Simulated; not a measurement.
Entries from a set of simulations; values are calculated unless marked as measured.

### Trilayer T-CdI2: surface electronic structure

The cell holds 9 atoms: 6 I and 3 Cd. Its edges and angles: a = 4.244 Å, b = 4.244 Å, c = 32.137 Å, α = 90.0°, β = 90.0°, γ = 120.0°. It derives from CdI2. How the cell was made: sheets cut from a layered crystal; 3 sheets; fields of 0 to 0.4 V/Å follow. Regions: L1, 1 atom (1 I); L2, 1 atom (1 Cd); L3, 1 atom (1 I); mid, 1 atom (1 Cd); rest, 5 atoms (4 I and 1 Cd). Vacuum lies along c.

```
method                                                                       : DFT, PBEsol, plane-wave PAW, default files, scalar-relativistic
program                                                                      : unnamed code
settings of one run                                                          : cutoff 420 eV, 6×6×1 k-mesh, Fermi-Dirac occupations, smearing width 0.02 eV, photon energies (21.2, 40.8, 1486.7, 2150, 8047.8) eV, gaussian fwhm 0.45 eV, lorentzian fwhm at zero 0.2 eV, lorentzian slope 0.05 eV per eV, sample temperature 20 K, light linear, analyser angle 54.7 deg from the beam (unpolarised) or the polarisation (linear), emission gaussian fwhm 0.8 eV, emission angle 30 deg from the normal, DOS method Gaussian, spectral half width 0.08 eV, supercell matrix ([1, 0, 0], [0, 1, 0], [0, 0, 1]), primitive lattice ([4.244, 0.0, 0.0], [-2.122, 3.675412, 0.0], [0.0, 0.0, 32.136526]) Å, paw, PAW set soft 2
cost                                                                         : 6 runs, 8 min in all on 4 threads of Arm Neoverse V2, shared host (the runs of this entry)
notes                                                                        : Spin–orbit coupling is left out, which matters for the heavy atoms here. The affinity uses the Kohn–Sham gap, which is too small, so the true affinity is lower and the true ionisation potential usually higher.
ionisation potential                                                         : 6.21 eV
electron affinity (Kohn–Sham)                                                : 3.89 eV
Cd 4d centre of the filled part above −10 eV, from the plotted curve, middle : -7.31 eV
```

The valence top of trilayer T-CdI2 lies 6.21 eV below the vacuum and the lowest empty level 3.89 eV. The gap on the path is indirect, from a point between K and Γ to a point between Γ and M.

### Angle-resolved view of trilayer T-HfS2

The cell holds 9 atoms: 6 S and 3 Hf. Cell: a = 3.640 Å, b = 3.640 Å, c = 29.970 Å, α = 90.0°, β = 90.0°, γ = 120.0°. It derives from HfS2. How the cell was made: sheets cut from a layered crystal; 3 sheets; fields of 0 to 0.4 V/Å follow.; then relaxed. Regions: L1, 1 atom (1 S); L2, 1 atom (1 Hf); L3, 1 atom (1 S); mid, 1 atom (1 Hf); rest, 5 atoms (4 S and 1 Hf). Vacuum lies along c.

```xyz
9
Lattice="3.6397 0.0000 0.0000 -1.8198 3.1520 0.0000 0.0000 0.0000 29.9699" Properties=species:S:1:pos:R:3
S     0.0000    2.1014   21.9333
Hf    0.0000    0.0000   20.5133
S     1.8198    1.0507   19.0941
S     0.0000    2.1014   16.4013
Hf    0.0000    0.0000   14.9850
S     1.8198    1.0507   13.5686
S     0.0000    2.1014   10.8758
Hf    0.0000    0.0000    9.4567
S     1.8198    1.0507    8.0367
```

```
method                                                                       : DFT, PBEsol, plane-wave PAW, default files, scalar-relativistic
program                                                                      : unnamed code
settings of one run                                                          : cutoff 420 eV, 12×12×1 k-mesh, Fermi-Dirac occupations, smearing width 0.02 eV, photon energies (21.2, 60, 150, 1486.7, 5950) eV, gaussian fwhm 0.3 eV, lorentzian fwhm at zero 0.05 eV, lorentzian slope 0.08 eV per eV, sample temperature 77 K, light linear, analyser angle 10 deg from the beam (unpolarised) or the polarisation (linear), emission gaussian fwhm 0.3 eV, DOS method Gaussian, spectral half width 0.08 eV, supercell matrix ([1, 0, 0], [0, 1, 0], [0, 0, 1]), paw, PAW set soft 2
cost                                                                         : 7 runs, 4.1 min in all on 4 threads of Arm Neoverse V2, shared host (the runs of this entry)
notes                                                                        : Spin–orbit coupling is left out, which matters for the heavy atoms here. The affinity uses the Kohn–Sham gap, which is too small, so the true affinity is lower and the true ionisation potential usually higher.
ionisation potential                                                         : 6.21 eV
electron affinity (Kohn–Sham)                                                : 5.18 eV
Hf 5d centre of the filled part above −10 eV, from the plotted curve, middle : -2.94 eV
```

The valence top of trilayer T-HfS2 lies 6.21 eV below the vacuum and the lowest empty level 5.18 eV. The gap on the path is indirect, from a point between K and Γ to M.

[Logs are printed without paths, hosts, clocks, repeated set-up lines and the standing remarks that a program may print on its own settings, such as how far it seeks lower states.]

[Hosts, paths, dates, database ids (printed as entryN), source tags and the programs' standing remarks are cut or masked in the printed files.]

[Maps of the electrostatic potential energy from the program leave out the sawtooth potential of an applied field or a dipole correction, so their vacuum need not be flat; work functions include it.]
